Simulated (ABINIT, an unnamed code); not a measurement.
# HfS2 (P-3m1): third-order response, part 2 of 4

Aim: Raman and infrared lines of HfS2 (P-3m1).

ABINIT 10.8.3; DFT LDA, scalar-relativistic, plane waves, PseudoDojo norm-conserving pseudopotentials.

So far. Step 3 (Relaxing the cell and atoms): The volume changes by -10.8 % in this run and stands -10.8 % from the first cell. The relaxed cell has a = 3.550, c = 5.676 Å (conventional setting).

### 6. Zone-centre response

The derivative of the wavefunctions by k comes first, since the response to a field is built on it; then the field and the displacements that symmetry doesn't supply are solved at q = 0. By the 2n+1 theorem the first-order wavefunctions also give third derivatives: Raman tensors and the non-linear susceptibility.

It reads the wavefunctions written in step 4.

Input file dfpt_gamma.abi:

```
ndtset 3

# common to the responses
getwfk_filepath "gso_WFK"
kptopt 2
nqpt 1
qpt 0.0 0.0 0.0
asr 0
chneut 0

# d/dk
rfelfd1 2
rfdir1 1 1 1
iscf1 -3
tolwfr1 1.0d-20

# displacements, field
rfphon2 1
rfatpol2 1 3
rfdir2 1 1 1
rfelfd2 3
getddk2 1
tolvrs2 1.0d-10
prepanl2 1
prtden2 1

# third order
optdriver3 5
getden_filepath3 "gso_DEN"
get1den3 2
get1wf3 2
getddk3 1
d3e_pert1_elfd3 1
d3e_pert1_phon3 1
d3e_pert1_atpol3 1 3
d3e_pert1_dir3 1 1 1
d3e_pert2_elfd3 1
d3e_pert2_dir3 1 1 1
d3e_pert3_elfd3 1
d3e_pert3_dir3 1 1 1
usepead3 1
tolvrs3 1.0d-10

# basis, mesh and filling
ecut 25.0
ngkpt 9 9 4
nshiftk 1
shiftk 0.0 0.0 0.5
istwfk *1
occopt 1
nband 12
nstep 100
diemac 9.0
prtebands 0
prtgsr 0

# cell and atoms
acell 6.707926574 6.707926574 10.72635601
rprim 
    1.0 0.0 0.0
    -0.5 0.8660254038 0.0
    0.0 0.0 1.0
ntypat 2
znucl 72 16
natom 3
typat 1 2 2
xred 
    0.0 0.0 0.0
    2/3 1/3 0.7460501605
    1/3 2/3 0.2539498395
pp_dirpath "./pseudo"
pseudos "Hf.upf, S.upf"
```

On the command line:

```console
> OMP_NUM_THREADS=1 mpirun -n 16 abinit dfpt_gamma.abi > dfpt_gamma.log
```

Numbers of over 12 decimals in the logs are rounded to 6 here.

dfpt_gamma.abo, the main output file:

```text
[banners, grids, parts of the stress and lines that vanish by symmetry left out]
- input  file    -> dfpt_gamma.abi
- output file    -> dfpt_gamma.abo
- root for input  files -> dfpt_gammai
[...]
DATASET    1 : space group P-3 m 1 (#164); Bravais hP (primitive hexag.)
[...]
nfft =       51200          nkpt =         162
[...]
DATASET    2 : space group P-3 m 1 (#164); Bravais hP (primitive hexag.)
[...]
nfft =       51200          nkpt =         162
[...]
DATASET    3 : space group P-3 m 1 (#164); Bravais hP (primitive hexag.)
[...]
mpw =        2515          nfft =       51200          nkpt =         162
[...]
== DATASET  1 ==================================================================
[...]
cutoff_energies: {ecut:  25.0, pawecutdg:  -1.0, }
[...]
- 16.00000   6.00000  180309                  znucl, zion, pspdat
[...]
Perturbation : derivative vs k along direction   1
[...]
-ETOT  1  -27.887077453560     -2.789E+01 6.163E-01 0.000E+00
 ETOT  2  -28.284747894264     -3.977E-01 1.021E-01 0.000E+00
 ETOT  3  -28.310832449317     -2.608E-02 8.592E-03 0.000E+00
 ETOT  4  -28.313465033538     -2.633E-03 1.662E-03 0.000E+00
 ETOT  5  -28.313777616203     -3.126E-04 2.981E-04 0.000E+00
[...]
At SCF step   28   max residual=  1.00E-20 < tolwfr=  1.00E-20 =>converged.
[...]
Perturbation : derivative vs k along direction   2
[...]
-ETOT  1  -27.893301156474     -2.789E+01 6.584E-01 0.000E+00
[...]
At SCF step   27   max residual=  1.00E-20 < tolwfr=  1.00E-20 =>converged.
[...]
Perturbation : derivative vs k along direction   3
[...]
-ETOT  1  -8.186978     -8.187E+00 6.646E-02 0.000E+00
[...]
At SCF step   26   max residual=  9.99E-21 < tolwfr=  1.00E-20 =>converged.
[...]
1        1       2.4569807629    0.0000000000
     1        2      -0.8511231029   -0.0000000000
     1        3       0.0000000000    0.0000000000
     2        1      -0.8511231029   -0.0000000000
     2        2       1.4741884578    0.0000000000
     2        3       0.0000000000    0.0000000000
     3        1       0.0000000000    0.0000000000
     3        2       0.0000000000    0.0000000000
     3        3       1.2564221147   -0.0000000000
[...]
== DATASET  2 ==================================================================
[...]
cutoff_energies: {ecut:  25.0, pawecutdg:  -1.0, }
[...]
Perturbation : displacement of atom   1   along direction   1
[...]
-ETOT  1   4.311642     -1.597E+03 5.062E+00 3.215E+02
[...]
At SCF step   14       vres2   =  4.28E-11 < tolvrs=  1.00E-10 =>converged.
[...]
Perturbation : displacement of atom   1   along direction   3
[...]
-ETOT  1   26.158672082853     -4.485E+03 1.300E+01 9.856E+03
[...]
At SCF step   17       vres2   =  1.08E-12 < tolvrs=  1.00E-10 =>converged.
[...]
Perturbation : displacement of atom   2   along direction   1
[...]
-ETOT  1   3.741294     -3.117E+02 1.107E+00 1.049E+03
[...]
At SCF step   14       vres2   =  9.27E-11 < tolvrs=  1.00E-10 =>converged.
[...]
Perturbation : displacement of atom   2   along direction   3
[...]
-ETOT  1   17.292405890229     -8.856E+02 1.922E+00 1.669E+04
[...]
At SCF step   14       vres2   =  4.86E-11 < tolvrs=  1.00E-10 =>converged.
[...]
Perturbation : homogeneous electric field along direction   1
[...]
-ETOT  1  -414.48842053767     -4.145E+02 8.673E+01 4.676E+04
[...]
At SCF step   17       vres2   =  2.82E-11 < tolvrs=  1.00E-10 =>converged.
[...]
Perturbation : homogeneous electric field along direction   2
[...]
-ETOT  1  -414.69059134142     -4.147E+02 8.880E+01 4.686E+04
[...]
At SCF step   17       vres2   =  4.35E-11 < tolvrs=  1.00E-10 =>converged.
[...]
Perturbation : homogeneous electric field along direction   3
[...]
-ETOT  1   5.281326      5.281E+00 1.665E+01 3.099E+05
[...]
ETOT 15  -64.471939250547     -1.491E-11 5.782E-11 4.492E-10
 ETOT 16  -64.471939250550     -2.686E-12 9.917E-12 5.029E-11
 At SCF step   16       vres2   =  5.03E-11 < tolvrs=  1.00E-10 =>converged.
[...]
Dielectric tensor, in cartesian coordinates,
[...]
1    5   1    5        12.7515856999        -0.0000000000
   1    5   2    5        -0.0000000000        -0.0000000000
   1    5   3    5        -0.0000000000        -0.0000000000
   2    5   1    5        -0.0000000000        -0.0000000000
   2    5   2    5        12.7515857003        -0.0000000000
   2    5   3    5        -0.0000000000        -0.0000000000
   3    5   1    5        -0.0000000000        -0.0000000000
   3    5   2    5        -0.0000000000        -0.0000000000
   3    5   3    5         6.6489252995        -0.0000000000
  Effective charges, in cartesian coordinates,
[...]
1    1   1    5         7.0409741358         0.0000000000
   2    1   1    5         0.0000000000         0.0000000000
   3    1   1    5         0.0000000000         0.0000000000
   1    2   1    5        -3.5697505649         0.0000000000
   2    2   1    5         0.0000000000         0.0000000000
[...]
Effective charges, in cartesian coordinates,
[...]
2    5   1    3         0.0000000000         0.0000000000
   3    5   1    3         0.0000000000         0.0000000000
   1    5   2    3         0.0000000000         0.0000000000
   2    5   2    3        -3.5697502012         0.0000000000
   3    5   2    3         0.0000000000         0.0000000000
   1    5   3    3         0.0000000000         0.0000000000
   2    5   3    3         0.0000000000         0.0000000000
   3    5   3    3        -1.0568967735         0.0000000000
  Phonon wavevector (reduced coordinates) :  0.00000  0.00000  0.00000
 Phonon energies in Hartree :
[...]
Phonon frequencies in cm-1    :
-  1.765205E-01  2.245751E-01  2.245759E-01  1.548085E+02  1.548085E+02
-  2.649693E+02  2.649693E+02  3.086913E+02  3.346328E+02
  Phonon at Gamma, with non-analyticity in the
[...]
Phonon energies in Hartree :
[...]
Phonon frequencies in cm-1    :
-  1.765205E-01  2.245751E-01  8.419081E-01  1.548085E+02  2.649693E+02
-  2.649693E+02  3.013074E+02  3.086913E+02  3.346328E+02
  Phonon at Gamma, with non-analyticity in the
[...]
Phonon energies in Hartree :
[...]
Phonon frequencies in cm-1    :
-  1.765205E-01  2.245759E-01  8.419079E-01  1.548085E+02  2.649693E+02
-  2.649693E+02  3.013074E+02  3.086913E+02  3.346328E+02
  Phonon at Gamma, with non-analyticity in the
[...]
Phonon energies in Hartree :
[...]
Phonon frequencies in cm-1    :
-  2.245751E-01  2.245759E-01  2.615268E-01  1.548085E+02  1.548085E+02
-  2.649693E+02  2.649693E+02  3.265454E+02  3.346328E+02
[...]
== DATASET  3 ==================================================================
[...]
cutoff_energies: {ecut:  25.0, pawecutdg:  -1.0, }
[...]
j1 : displacement of atom   2 along direction   1
[...]
j1 : displacement of atom   2 along direction   3
[...]
j1 : displacement of atom   2 along direction   3
[...]
j2 : displacement of atom   2 along direction   1
[...]
j2 : displacement of atom   2 along direction   3
[...]
j2 : displacement of atom   2 along direction   1
[...]
j2 : displacement of atom   2 along direction   3
[...]
j2 : displacement of atom   2 along direction   1
[...]
j2 : displacement of atom   2 along direction   3
[...]
j2 : displacement of atom   2 along direction   3
[...]
1          1       -0.000000000       -0.000000000       -0.000000000
[...]
1          2       -0.000000000       -0.000000000       -0.000000000
[...]
1          3       -0.000000000       -0.000000000       -0.000000000
[...]
2          1       -0.000000000       -0.062309431        0.001207897
[...]
2          2       -0.062309432        0.000000000       -0.000000000
[...]
2          3       -0.208396335        0.000000000       -0.000000000
[...]
3          1       -0.000000000        0.062309432       -0.001207897
[...]
3          2        0.062309431        0.000000000       -0.000000000
[...]
3          3        0.208396335       -0.000000000        0.000000001
[...]
strten2     0.0000000000E+00  0.0000000000E+00  0.0000000000E+00
           strten3     0.0000000000E+00  0.0000000000E+00  0.0000000000E+00
================================================================================
```

This step gave:

```yaml
miss_of_the_charge_sum_rule: 0.09853 e
largest_acoustic_frequency_at_the_zone_centre_before_the_sum_rule: 0.22 cm⁻¹
highest_optical_zone_centre_mode_no_lo_to_term: 334.6 cm⁻¹
lowest_optical_zone_centre_mode: 154.8 cm⁻¹
mean_high_frequency_dielectric_constant: 10.72
largest_born_charge_in_size_third_of_the_trace: 5.402 e
```

Born charge (rows field, columns displacement), before the sum rule (e), principal values of the symmetric part by kind of site:

```
atom  atoms with these values    low  middle   high   mean
 Hf1                        1   2.12    7.04   7.04   5.40
  S2                        2  -3.57   -3.57  -1.06  -2.73
```

In full for S2:

```
-3.57  0.00  0.00
 0.00 -3.57  0.00
 0.00  0.00 -1.06
```

High-frequency dielectric tensor:

```
12.75  0.00  0.00
 0.00 12.75  0.00
 0.00  0.00  6.65
```

The acoustic modes at Γ come out as far as 0.2 cm⁻¹ from zero, where they should vanish, a small numerical error; the Born charges miss their sum rule by 0.099 e, too much: mesh or cutoff is short for the field response.

### 7. Zone-centre analysis

anaddb reads the merged derivatives, imposes the acoustic sum rule and charge neutrality, and adds the LO-TO term along chosen directions.

Input file anaddb.abi:

```
ddb_filepath "gamma_DDB"
output_file "anaddb.abo"
outdata_prefix "anaddb"
asr 1
chneut 1
enunit 2
eivec 1
nph1l 1
qph1l 0.0 0.0 0.0 1.0
dieflag 1
nph2l 3
qph2l 
    1.0 0.0 0.0 0.0
    0.0 0.0 1.0 0.0
    1.0 1.0 1.0 0.0
nlflag 1
ramansr 1
alphon 1
prtmbm 1
```

Input file mrgddb.in:

```
gamma_DDB
merged
3
dfpt_gammao_DS2_DDB
dfpt_gammao_DS3_DDB
gso_DDB
```

On the command line:

```console
> mrgddb < mrgddb.in > mrgddb.log
> OMP_NUM_THREADS=1 anaddb anaddb.abi > anaddb.log
```

anaddb.abo, the main output file:

```text
[banners, grids, parts of the stress and lines that vanish by symmetry left out]
-outvars_anaddb: echo values of input variables ----------------------

 Flags :
[...]
Dielectric Tensor and Effective Charges
[...]
Effective charge tensors after
[...]
1          1        0.000000000       -0.000000000       -0.000000000
[...]
1          2        0.000000000       -0.000000000       -0.000000000
[...]
1          3        0.000000000       -0.000000000       -0.000000000
[...]
2          1       -0.000000000       -0.062309431        0.001207897
[...]
2          2       -0.062309431        0.000000000       -0.000000000
[...]
2          3       -0.208396335        0.000000000       -0.000000000
[...]
3          1        0.000000000        0.062309431       -0.001207897
[...]
3          2        0.062309431        0.000000000       -0.000000000
[...]
3          3        0.208396335       -0.000000000        0.000000001
[...]
Phonon wavevector (reduced coordinates) :  0.00000  0.00000  0.00000
 Phonon energies in Hartree :
[...]
Phonon energies in meV     :
-  0.000000E+00  0.000000E+00  0.000000E+00  1.919380E+01  1.919380E+01
-  3.285201E+01  3.285201E+01  3.827284E+01  4.148917E+01
 Phonon frequencies in cm-1    :
-  0.000000E+00  0.000000E+00  0.000000E+00  1.548085E+02  1.548085E+02
-  2.649694E+02  2.649694E+02  3.086913E+02  3.346328E+02
 Phonon frequencies in Thz     :
-  0.000000E+00  0.000000E+00  0.000000E+00  4.641041E+00  4.641041E+00
-  7.943582E+00  7.943582E+00  9.254332E+00  1.003204E+01
 Phonon energies in Kelvin  :
-  0.000000E+00  0.000000E+00  0.000000E+00  2.227348E+02  2.227348E+02
-  3.812318E+02  3.812318E+02  4.441379E+02  4.814619E+02
[...]
-  1  0.00000000E+00  0.00000000E+00  1.50367802E-03
-     0.00000000E+00  0.00000000E+00  0.00000000E+00
-  2  0.00000000E+00  0.00000000E+00  1.50367813E-03
-     0.00000000E+00  0.00000000E+00  0.00000000E+00
-  3  0.00000000E+00  0.00000000E+00  1.50367813E-03
-     0.00000000E+00  0.00000000E+00  0.00000000E+00
[...]
-  1  0.00000000E+00  1.50367827E-03  0.00000000E+00
-     0.00000000E+00  0.00000000E+00  0.00000000E+00
-  2  0.00000000E+00  1.50367744E-03  0.00000000E+00
-     0.00000000E+00  0.00000000E+00  0.00000000E+00
-  3  0.00000000E+00  1.50367744E-03  0.00000000E+00
-     0.00000000E+00  0.00000000E+00  0.00000000E+00
[...]
-  1  1.50367827E-03  0.00000000E+00  0.00000000E+00
-     0.00000000E+00  0.00000000E+00  0.00000000E+00
-  2  1.50367744E-03  0.00000000E+00  0.00000000E+00
-     0.00000000E+00  0.00000000E+00  0.00000000E+00
-  3  1.50367744E-03  0.00000000E+00  0.00000000E+00
-     0.00000000E+00  0.00000000E+00  0.00000000E+00
[...]
-  1  0.00000000E+00  9.01332708E-04  0.00000000E+00
-     0.00000000E+00  0.00000000E+00  0.00000000E+00
[...]
-     0.00000000E+00  0.00000000E+00  0.00000000E+00
[...]
-     0.00000000E+00  0.00000000E+00  0.00000000E+00
[...]
-     0.00000000E+00  0.00000000E+00  0.00000000E+00
[...]
-     0.00000000E+00  0.00000000E+00  0.00000000E+00
[...]
-     1         -0.000000    -0.000000    -0.000000     0.000000
-     2         -0.000000     0.000002     0.000000     0.000002
-     3          0.000002    -0.000000     0.000000     0.000002
-     4          6.589798     0.000000    -0.000000     6.589798
-     5          0.000000    -6.589798     0.000000     6.589798
-     6         -0.000000     0.000000    -0.000000     0.000000
-     7          0.000000    -0.000000    -0.000000     0.000000
[...]
-   1     Real    0.0000E+00  0.0000E+00  0.0000E+00  0.0000E+00  0.0000E+00  0.0000E+00  0.0000E+00
[...]
-   2     Real    0.0000E+00  0.0000E+00  0.0000E+00  0.0000E+00  0.0000E+00  0.0000E+00  0.0000E+00
[...]
-   3     Real    0.0000E+00  0.0000E+00  0.0000E+00  0.0000E+00  0.0000E+00  0.0000E+00  0.0000E+00
[...]
-   4     Real    5.8182E-04  0.0000E+00  0.0000E+00  0.0000E+00  0.0000E+00  0.0000E+00  5.8182E-04
[...]
-   5     Real    0.0000E+00  5.8182E-04  0.0000E+00  0.0000E+00  0.0000E+00  0.0000E+00  5.8182E-04
[...]
-   6     Real    0.0000E+00  0.0000E+00  0.0000E+00  0.0000E+00  0.0000E+00  0.0000E+00  0.0000E+00
[...]
-   7     Real    0.0000E+00  0.0000E+00  0.0000E+00  0.0000E+00  0.0000E+00  0.0000E+00  0.0000E+00
[...]
Phonon at Gamma, with non-analyticity in the
[...]
Phonon energies in Hartree :
[...]
Phonon energies in meV     :
-  0.000000E+00  0.000000E+00  0.000000E+00  1.919380E+01  3.285201E+01
[...]
Phonon frequencies in cm-1    :
-  0.000000E+00  0.000000E+00  0.000000E+00  1.548085E+02  2.649694E+02
[...]
Phonon frequencies in Thz     :
-  0.000000E+00  0.000000E+00  0.000000E+00  4.641041E+00  7.943582E+00
[...]
Phonon energies in Kelvin  :
-  0.000000E+00  0.000000E+00  0.000000E+00  2.227348E+02  3.812318E+02
[...]
Phonon at Gamma, with non-analyticity in the
[...]
Phonon energies in Hartree :
[...]
Phonon energies in meV     :
-  0.000000E+00  0.000000E+00  0.000000E+00  1.919380E+01  1.919380E+01
[...]
Phonon frequencies in cm-1    :
-  0.000000E+00  0.000000E+00  0.000000E+00  1.548085E+02  1.548085E+02
[...]
Phonon frequencies in Thz     :
-  0.000000E+00  0.000000E+00  0.000000E+00  4.641041E+00  4.641041E+00
[...]
Phonon energies in Kelvin  :
-  0.000000E+00  0.000000E+00  0.000000E+00  2.227348E+02  2.227348E+02
[...]
-  2  2.92470830E-03  0.00000000E+00  0.00000000E+00
[...]
-  3 -2.92470830E-03  0.00000000E+00  0.00000000E+00
[...]
-         0.000000000       0.000000000      -0.000000000
-         0.000000000      -0.000000000       0.000000000
[...]
-         0.000000000      -0.000000000      -0.000000000
-        -0.000000000       0.000000000      -0.000000000
-        -0.000000000      -0.000000000      -0.000000000
[...]
-         0.000000000      -0.000000000      -0.000000000
[...]
Phonon at Gamma, with non-analyticity in the
[...]
Phonon energies in Hartree :
[...]
Phonon energies in meV     :
-  0.000000E+00  0.000000E+00  0.000000E+00  1.919380E+01  3.285201E+01
-  3.285201E+01  3.318393E+01  3.967237E+01  4.148917E+01
 Phonon frequencies in cm-1    :
-  0.000000E+00  0.000000E+00  0.000000E+00  1.548085E+02  2.649694E+02
-  2.649694E+02  2.676465E+02  3.199792E+02  3.346328E+02
 Phonon frequencies in Thz     :
-  0.000000E+00  0.000000E+00  0.000000E+00  4.641041E+00  7.943582E+00
-  7.943582E+00  8.023840E+00  9.592736E+00  1.003204E+01
 Phonon energies in Kelvin  :
-  0.000000E+00  0.000000E+00  0.000000E+00  2.227348E+02  3.812318E+02
-  3.812318E+02  3.850836E+02  4.603787E+02  4.814619E+02
[...]
-  2  2.92470830E-03  0.00000000E+00  0.00000000E+00
[...]
-  3 -2.92470830E-03  0.00000000E+00  0.00000000E+00
[...]
-        -0.007451540      -0.000000003      -0.000000000
-         0.000144452      -0.000000000      -0.000000000
[...]
Direction                     Dielectric constant
[...]
0.00000   0.00000   1.00000      7.44305885
   1.00000   1.00000   1.00000     34.42044415
-
```

Read from the output:

```
mean static dielectric constant      : 34.42
highest mode moved by the LO-TO term : 326.6 cm⁻¹
```

No LO-TO term; unit eigenvectors of the mass-weighted matrix, from anaddb's displacements. Modes at Γ, with each element's share of the kinetic energy:

```csv
mode,frequency (cm⁻¹),Hf %,S %
1,0.0,74,26
2,0.0,74,26
3,0.0,74,26
4,154.8,26,74
5,154.8,26,74
6,265.0,0,100
7,265.0,0,100
8,308.7,26,74
9,334.6,0,100
```

Displacements in mode 4 (154.8 cm⁻¹), the largest set to 1:
```
Hf1  0.00  0.36  0.00
S2   0.00 -1.00  0.00
S3   0.00 -1.00  0.00
```

Displacements in mode 8 (308.7 cm⁻¹), the largest set to 1:
```
Hf1  0.00  0.00  0.36
S2   0.00  0.00 -1.00
S3   0.00  0.00 -1.00
```

From anaddb's Raman susceptibilities, degenerate modes summed; transverse modes, the longitudinal lines of polar modes are not listed. Lines of the Raman spectrum (strongest = 100):

```csv
position (cm⁻¹),lines merged,"Raman activity (Å⁴/amu), powder, relative"
155,2,0.0
265,2,7.0
309,1,0.0
335,1,100
```

Static dielectric tensor (ions relaxed, fixed cell):

```
47.91  0.00  0.00
 0.00 47.91  0.00
 0.00  0.00  7.44
```

Before neutrality was imposed the Born charges missed it by 0.099 e, so ε₀, the LO modes and the intensities above are not converged in mesh or cutoff.

(Part 2 of 4 ends here.)

[Host names and launcher messages were left out of these logs when they were recorded.]

[Logs are printed without paths, hosts, clocks, repeated set-up lines and the standing remarks that a program may print on its own settings, such as how far it seeks lower states.]

[Hosts, paths, dates, database ids (printed as entryN), source tags and the programs' standing remarks are cut or masked in the printed files.]
